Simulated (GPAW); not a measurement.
# Near-edge structure at the Si K edge of SiS2 (I-42d), part 3 of 3

How does the Si K edge of SiS2 (I-42d) move when the bonds are compressed or stretched?

GPAW 26.7.0; X-ray absorption from dipole matrix elements to empty bands, plane-wave PAW LDA.

So far. Step 4 (Spectrum with FCH, Si atom 5): The hole costs E(hole) − E(ground) = 1840.69 eV, and the lowest empty level of the hole cell on the spectrum's mesh lies at 5.19 eV, which puts the zero at 1845.88 eV. One term is added: -14.86 eV, since the hole is spin-paired here and a spin-polarised one costs that much less in the free atom (computed apart). The photon energy is then 1831.02 eV. The tabulated edge of the element is 1839 eV.

**8. Spectrum with FCH, Si atom 5**

Shorter bonds are expected to push antibonding states and scattering resonances up, and longer ones down; the cell is scaled to test that.

Changed against the first core-hole run: volume scale from 1 to 1.03.

Contents of xas.py:

```python
import numpy as np
from ase import Atoms
from ase.parallel import parprint, paropen
from gpaw import GPAW, PW, FermiDirac, Mixer, MixerDif, setup_paths
from gpaw.test import gen
setup_paths.insert(0, '.')
gen('Si', name='fch1s', xcname='LDA', corehole=(1, 0, 1), write_xml=True)
from gpaw.mpi import world
world.barrier()

atoms = Atoms('S4Si2',
    cell=[[0, -5.47366686, 0],
     [-5.47366686, 0, 0],
     [2.73683343, -2.73683343, -4.40216122]],
    scaled_positions=[[0.6478, 0.375, 0.25],
     [0.375, 0.1022, 0.75],
     [0.1022, 0.875, 0.25],
     [0.875, 0.6478, 0.75],
     [0.75, 0.75, 0.5],
     [0, 0, 0]],
    pbc=True)
atoms.calc = calc = GPAW(legacy_gpaw=True, mode=PW(430), xc='LDA', setups={4: 'fch1s'},
    kpts={'size': (4, 4, 4), 'gamma': True}, occupations=FermiDirac(0.02),
    charge=0, mixer=Mixer(0.1, 5, 50), maxiter=150,
    convergence={'density': 0.0001}, txt='scf.txt')
energy = atoms.get_potential_energy() + calc.get_reference_energy()
ef = calc.get_fermi_level()
out = dict(energy=energy, fermi=ef, forces=atoms.get_forces().tolist())
parprint(f'all-electron energy {energy:.4f} eV, Fermi level {ef:.4f} eV')
ev = np.array([[calc.get_eigenvalues(k, s) for k in range(len(calc.get_ibz_k_points()))] for s in range(calc.get_number_of_spins())])
out['homo'], out['lumo'], out['counts'] = ev[ev < ef].max(), ev[ev > ef].min(), sorted(set((ev < ef).sum((0, 2)).tolist()))
out['filled'] = (ev[:, 0] < ef).sum(1).tolist()

from ase.units import Ha
from gpaw.xas import dipole_matrix_elements
nb = int(calc.get_number_of_electrons() / 2) + 81
top, nb = nb, nb + 8 + nb // 12
nscf = calc.fixed_density(kpts={'size': (5, 5, 5), 'gamma': True}, nbands=nb,
    convergence={'bands': top, 'eigenstates': 1e-5}, maxiter=60, txt='nscf.txt')
cell = atoms.cell.array
ops = [cell.T @ U.T @ np.linalg.inv(cell.T) for U in nscf.wfs.kd.symmetry.op_scc]
filled = [16]  # bands filled in the ground state, by spin
E = np.arange(-6, 34, 0.1)
fwhm = np.interp(E, [4, 25], [0.9, 3.5])
Y, X, zero, highest = 0, 0, 1e9, 1e9
for spin in range(nscf.get_number_of_spins()):
    wfs = nscf.wfs
    A = dipole_matrix_elements(wfs.setups[4])
    eps = np.zeros((wfs.kd.nibzkpts, nb))
    d = np.zeros((3, A.shape[1], wfs.kd.nibzkpts, nb), complex)
    for kpt in wfs.kpt_u:
        if kpt.s == spin and 4 in kpt.P_ani:
            eps[kpt.k] = kpt.eps_n * Ha
            d[:, :, kpt.k] = (kpt.weight * wfs.nspins / 2) ** 0.5 * np.inner(A, kpt.P_ani[4])
    world.sum(eps)
    world.sum(d)
    T = np.einsum('amkn,bmkn->abkn', d, d.conj()).real
    T = sum(np.einsum('ai,ijkn,bj->abkn', R, T, R) for R in ops) / len(ops)
    empty = np.ones_like(eps, bool) & (np.arange(nb) >= filled[spin])
    zero, highest = min(zero, eps[empty].min()), min(highest, eps[:, top - 1].min())
    lines = [(eps, T, empty)] if spin == 0 else lines + [(eps, T, empty)]
for eps, T, empty in lines:
    f = np.einsum('aakn->akn', T).reshape(3, -1)
    x = eps.ravel() - zero
    w = np.interp(x, E, fwhm) / 2.35482
    g = np.exp(-0.5 * ((E[:, None] - x) / w) ** 2) / (w * (2 * np.pi) ** 0.5)
    Y = Y + (f * empty.ravel()) @ g.T
    X = X + (f * ~empty.ravel()) @ g.T
out.update(E=E.round(2).tolist(), xas=Y.tolist(), xes=X.tolist(), zero=zero, valid=highest - zero, nk=len(eps), nb=nb)
for i in range(0, len(E), 10):
    parprint(f'{E[i]:7.2f}', *(f'{v:10.3e}' for v in Y[:, i]))
import json
with paropen('out.json', 'w') as f:
    json.dump(out, f)
```

Launch:

```sh
$ OMP_NUM_THREADS=1 mpirun -n 2 gpaw python xas.py
```

Numbers of over 12 decimals in the logs are rounded to 6 here.

The program printed:

```text
Input parameters:
  convergence: {density: 0.0001}
  kpts: {gamma: True,
         size: (4, 4, 4)}
  maxiter: 150
  mixer: {backend: pulay,
          beta: 0.1,
          method: separate,
          nmaxold: 5,
          weight: 50}
  mode: {ecut: 430.0,
         name: pw}
  occupations: {fixmagmom: False,
                name: fermi-dirac,
                width: 0.02}
  setups: {4: fch1s}

Initialize ...

[...]
warnings.warn('Using symmetrized grid: ({},{},{}).\n'.format(*N_c))
<dir> UserWarning: Initial realspace grid (27,27,30) inconsistent with symmetries.
  warnings.warn(
<dir> UserWarning: Using symmetrized grid: (30,30,30).

  warnings.warn('Using symmetrized grid: ({},{},{}).\n'.format(*N_c))
all-electron energy -57209.0230 eV, Fermi level 3.4281 eV
[...]
32.00  3.298e-06  3.298e-06  4.521e-06
  33.00  3.133e-06  3.133e-06  4.368e-06
[key lines of the parts left out:]
Converged after 15 iterations.
Dipole moment: (0.017414, 0.017414, -0.000000) |e|*Ang
Free energy:    -46.852369
Fermi level: 3.42813
```

Run time: 83 s. Hardware: 2 MPI ranks of Arm Neoverse V1, shared host; peak memory 0.3 GiB; 2.8 min of CPU time.

```csv
E (eV),first run,this run
-2.0,0.00,0.00
-1.0,0.00,0.00
0.0,0.19,0.17
1.0,2.24,2.25
2.0,3.61,3.77
3.0,1.28,1.31
4.0,1.09,1.06
5.0,0.89,0.87
6.0,0.50,0.48
7.0,0.59,0.60
8.0,0.74,0.74
9.0,0.80,0.81
10.0,0.82,0.82
11.0,0.82,0.81
12.0,0.82,0.81
13.0,0.81,0.79
14.0,0.76,0.73
15.0,0.73,0.71
16.0,0.74,0.73
17.0,0.75,0.73
18.0,0.72,0.71
19.0,0.74,0.74
20.0,0.76,0.76
21.0,0.76,0.74
22.0,0.73,0.71
23.0,0.69,0.67
24.0,0.65,0.64
25.0,0.63,0.62
26.0,0.62,0.60
27.0,0.59,0.57
28.0,0.56,0.55
29.0,0.54,0.54
30.0,0.55,0.56
```

The scaled spectrum changes by 4 % r.m.s. The highest intensity below 16 eV goes from 1.7 eV (4.09) to 1.7 eV (4.30).

The photon energy of the zero moves by -0.02 eV.

**9. Reference energy of the cell**

The cell changes for the next run, so it gets a reference energy of its own.

The cell differs from the one that the last finished run ended in (a 5.474 → 5.526 Å, b 5.474 → 5.526 Å, c 5.862 → 5.918 Å).

Contents of scf.py:

```python
import numpy as np
from ase import Atoms
from ase.parallel import parprint, paropen
from gpaw import GPAW, PW, FermiDirac, Mixer, MixerDif, setup_paths
from gpaw.test import gen
setup_paths.insert(0, '.')
gen('Si', name='nch1s', xcname='LDA', corehole=(1, 0, 0), write_xml=True)
from gpaw.mpi import world
world.barrier()

atoms = Atoms('S4Si2',
    cell=[[0, -5.5263015, 0],
     [-5.5263015, 0, 0],
     [2.76315075, -2.76315075, -4.44449229]],
    scaled_positions=[[0.6478, 0.375, 0.25],
     [0.375, 0.1022, 0.75],
     [0.1022, 0.875, 0.25],
     [0.875, 0.6478, 0.75],
     [0.75, 0.75, 0.5],
     [0, 0, 0]],
    pbc=True)
atoms.calc = calc = GPAW(legacy_gpaw=True, mode=PW(430), xc='LDA', setups={4: 'nch1s'},
    kpts={'size': (4, 4, 4), 'gamma': True}, occupations=FermiDirac(0.02),
    charge=0, mixer=Mixer(0.1, 5, 50), maxiter=150,
    convergence={'density': 0.0001}, txt='scf.txt')
energy = atoms.get_potential_energy() + calc.get_reference_energy()
ef = calc.get_fermi_level()
out = dict(energy=energy, fermi=ef, forces=atoms.get_forces().tolist())
parprint(f'all-electron energy {energy:.4f} eV, Fermi level {ef:.4f} eV')
ev = np.array([[calc.get_eigenvalues(k, s) for k in range(len(calc.get_ibz_k_points()))] for s in range(calc.get_number_of_spins())])
out['homo'], out['lumo'], out['counts'] = ev[ev < ef].max(), ev[ev > ef].min(), sorted(set((ev < ef).sum((0, 2)).tolist()))
out['filled'] = (ev[:, 0] < ef).sum(1).tolist()
import json
with paropen('out.json', 'w') as f:
    json.dump(out, f)
```

Launch:

```sh
$ OMP_NUM_THREADS=1 mpirun -n 2 gpaw python scf.py
```

The program printed:

```text
Input parameters:
  convergence: {density: 0.0001}
  kpts: {gamma: True,
         size: (4, 4, 4)}
  maxiter: 150
  mixer: {backend: pulay,
          beta: 0.1,
          method: separate,
          nmaxold: 5,
          weight: 50}
  mode: {ecut: 430.0,
         name: pw}
  occupations: {fixmagmom: False,
                name: fermi-dirac,
                width: 0.02}
  setups: {4: nch1s}

Initialize ...

[...]
<dir> UserWarning: Initial realspace grid (27,27,30) inconsistent with symmetries.
  warnings.warn(
<dir> UserWarning: Using symmetrized grid: (30,30,30).

  warnings.warn('Using symmetrized grid: ({},{},{}).\n'.format(*N_c))
<dir> UserWarning: Initial realspace grid (27,27,30) inconsistent with symmetries.
  warnings.warn(
<dir> UserWarning: Using symmetrized grid: (30,30,30).

  warnings.warn('Using symmetrized grid: ({},{},{}).\n'.format(*N_c))
all-electron energy -59049.9679 eV, Fermi level 3.7785 eV
[key lines of the parts left out:]
Converged after 15 iterations.
Dipole moment: (0.110420, 0.110420, 0.000000) |e|*Ang
Free energy:    -34.205791
Fermi level: 3.77849
```

Run time: 15 s. Hardware: 2 MPI ranks; peak memory 0.21 GiB; 29 s of CPU time.

Reference energy: -59049.968 eV with the cores included.

**10. Spectrum with FCH, Si atom 5**

Shorter bonds are expected to push antibonding states and scattering resonances up, and longer ones down; the cell is scaled to test that.

Changed against the first core-hole run: volume scale from 1 to 1.06.

Changes to xas.py since step 8:

```diff
@@ -11,5 +11,5 @@
 atoms = Atoms('S4Si2',
-    cell=[[0, -5.47366686, 0],
-     [-5.47366686, 0, 0],
-     [2.73683343, -2.73683343, -4.40216122]],
+    cell=[[0, -5.5263015, 0],
+     [-5.5263015, 0, 0],
+     [2.76315075, -2.76315075, -4.44449229]],
     scaled_positions=[[0.6478, 0.375, 0.25],
@@ -35,3 +35,3 @@
 from gpaw.xas import dipole_matrix_elements
-nb = int(calc.get_number_of_electrons() / 2) + 81
+nb = int(calc.get_number_of_electrons() / 2) + 84
 top, nb = nb, nb + 8 + nb // 12
```

Launch:

```sh
$ OMP_NUM_THREADS=1 mpirun -n 2 gpaw python xas.py
```

The program printed:

```text
Input parameters:
  convergence: {density: 0.0001}
  kpts: {gamma: True,
         size: (4, 4, 4)}
  maxiter: 150
  mixer: {backend: pulay,
          beta: 0.1,
          method: separate,
          nmaxold: 5,
          weight: 50}
  mode: {ecut: 430.0,
         name: pw}
  occupations: {fixmagmom: False,
                name: fermi-dirac,
                width: 0.02}
  setups: {4: fch1s}

Initialize ...

[...]
warnings.warn('Using symmetrized grid: ({},{},{}).\n'.format(*N_c))
<dir> UserWarning: Initial realspace grid (27,27,30) inconsistent with symmetries.
  warnings.warn(
<dir> UserWarning: Using symmetrized grid: (30,30,30).

  warnings.warn('Using symmetrized grid: ({},{},{}).\n'.format(*N_c))
all-electron energy -57208.6111 eV, Fermi level 3.1318 eV
[...]
32.00  3.233e-06  3.233e-06  4.461e-06
  33.00  3.072e-06  3.072e-06  4.279e-06
[key lines of the parts left out:]
Converged after 15 iterations.
Dipole moment: (0.051142, 0.051142, 0.000000) |e|*Ang
Free energy:    -46.440439
Fermi level: 3.13180
```

Wall time 86 s (2 MPI ranks); peak memory 0.31 GiB.

```csv
E (eV),first run,this run
-2.0,0.00,0.00
-1.0,0.00,0.00
0.0,0.19,0.14
1.0,2.24,2.21
2.0,3.61,3.98
3.0,1.28,1.34
4.0,1.09,1.04
5.0,0.89,0.85
6.0,0.50,0.46
7.0,0.59,0.60
8.0,0.74,0.74
9.0,0.80,0.81
10.0,0.82,0.82
11.0,0.82,0.79
12.0,0.82,0.79
13.0,0.81,0.76
14.0,0.76,0.71
15.0,0.73,0.70
16.0,0.74,0.72
17.0,0.75,0.71
18.0,0.72,0.71
19.0,0.74,0.74
20.0,0.76,0.75
21.0,0.76,0.73
22.0,0.73,0.70
23.0,0.69,0.66
24.0,0.65,0.63
25.0,0.63,0.62
26.0,0.62,0.59
27.0,0.59,0.56
28.0,0.56,0.54
29.0,0.54,0.54
30.0,0.55,0.56
```

The scaled spectrum changes by 8 % r.m.s. The highest intensity below 16 eV goes from 1.7 eV (4.09) to 1.7 eV (4.49).

The photon energy of the zero moves by -0.05 eV.

**11. The volumes side by side**

```csv
volume,nearest distance (Å),shift of the zero (eV),maximum 1 (eV above own zero)
0.91,2.065,-0.03,1.8
1,2.131,+0.00,1.7
1.03,2.152,-0.02,1.7
1.06,2.173,-0.05,1.7
```

The curves, each shifted by its zero's change so that they share one photon-energy axis, counted from the zero at V × 1:

```csv
E (eV),V × 0.91,V × 1,V × 1.03,V × 1.06
-2.0,0.00,0.00,0.00,0.00
-1.0,0.00,0.00,0.00,0.00
0.0,0.27,0.19,0.18,0.18
1.0,2.08,2.24,2.34,2.46
2.0,3.13,3.61,3.70,3.78
3.0,1.26,1.28,1.30,1.33
4.0,1.18,1.09,1.06,1.04
5.0,0.96,0.89,0.85,0.80
6.0,0.58,0.50,0.48,0.47
7.0,0.56,0.59,0.60,0.61
8.0,0.73,0.74,0.74,0.75
9.0,0.78,0.80,0.81,0.81
10.0,0.79,0.82,0.82,0.82
11.0,0.85,0.82,0.81,0.79
12.0,0.87,0.82,0.81,0.79
13.0,0.87,0.81,0.79,0.76
14.0,0.85,0.76,0.73,0.71
15.0,0.79,0.73,0.71,0.70
16.0,0.77,0.74,0.73,0.72
17.0,0.80,0.75,0.73,0.71
18.0,0.80,0.72,0.71,0.71
19.0,0.77,0.74,0.74,0.74
20.0,0.78,0.76,0.76,0.75
21.0,0.80,0.76,0.74,0.73
22.0,0.79,0.73,0.71,0.70
23.0,0.76,0.69,0.67,0.65
24.0,0.71,0.65,0.64,0.63
25.0,0.67,0.63,0.62,0.61
26.0,0.65,0.62,0.60,0.59
27.0,0.64,0.59,0.57,0.56
28.0,0.62,0.56,0.54,0.54
29.0,0.58,0.54,0.54,0.55
```

**12. What came out**

* absorber and edge: Si K, atom 5 of the ground-state input (counted from 1)
* surroundings: 4 S at 2.13 Å (distorted tetrahedral, site symmetry -4)
* highest intensity below 16 eV: 1.7 eV above the zero, height 4.09
* photon energy of the zero, with the added terms: 1831.0 eV (raw 1845.9 eV; LDA puts this hole about 8 eV below PBE, itself good to a few eV)

**Reading.** From V × 0.91 to V × 1.06 the nearest distance grows by 0.108 Å and the zero moves by -0.03 eV. Above their own zero, the maxima move from 1.8 to 1.7 eV. The Si K edge of atom 5, with 4 S at 2.13 Å (distorted tetrahedral, site symmetry -4), has its highest intensity of the first 16 eV at 1.7 eV above the zero, near 1833 eV in photon energy (LDA puts this hole about 8 eV below PBE, itself good to a few eV), 4.1 times the mean level of the first 20 eV (Gaussian full width 0.9 eV up to 4 eV, rising linearly to 3.5 eV at 25 eV). At the Si K edge of atom 5 polarisation matters most near 4.6 eV, where the curves differ by 1.0 on this scale. The holes are only 5.4 Å apart, so the shape is probably not converged with cell size; no larger cell was run here. The mesh is coarse (0.29 Å⁻¹ between points), so small maxima may be mesh ripples. Lifetime broadening is put in by hand, and intensities beyond about 20 eV depend on it and on the partial waves; weight that the partial waves miss at high energy is lost. The structure is a published determination, not relaxed.

[Banner, clock and machine lines of the logs are left out without a mark of their own.]

[Logs are printed without paths, hosts, clocks, repeated set-up lines and the standing remarks that a program may print on its own settings, such as how far it seeks lower states.]

[Hosts, paths, dates, database ids (printed as entryN), source tags and the programs' standing remarks are cut or masked in the printed files.]

[Lists of maxima count a maximum above −3 eV only where it reaches 4 % of the highest in the window and stands out from its surroundings by 2 % of it (1.5 % where it reaches 55 %); shoulders and weaker maxima are passed over, and of the rest the first, up to two pre-edge ones and the few strongest are named.]
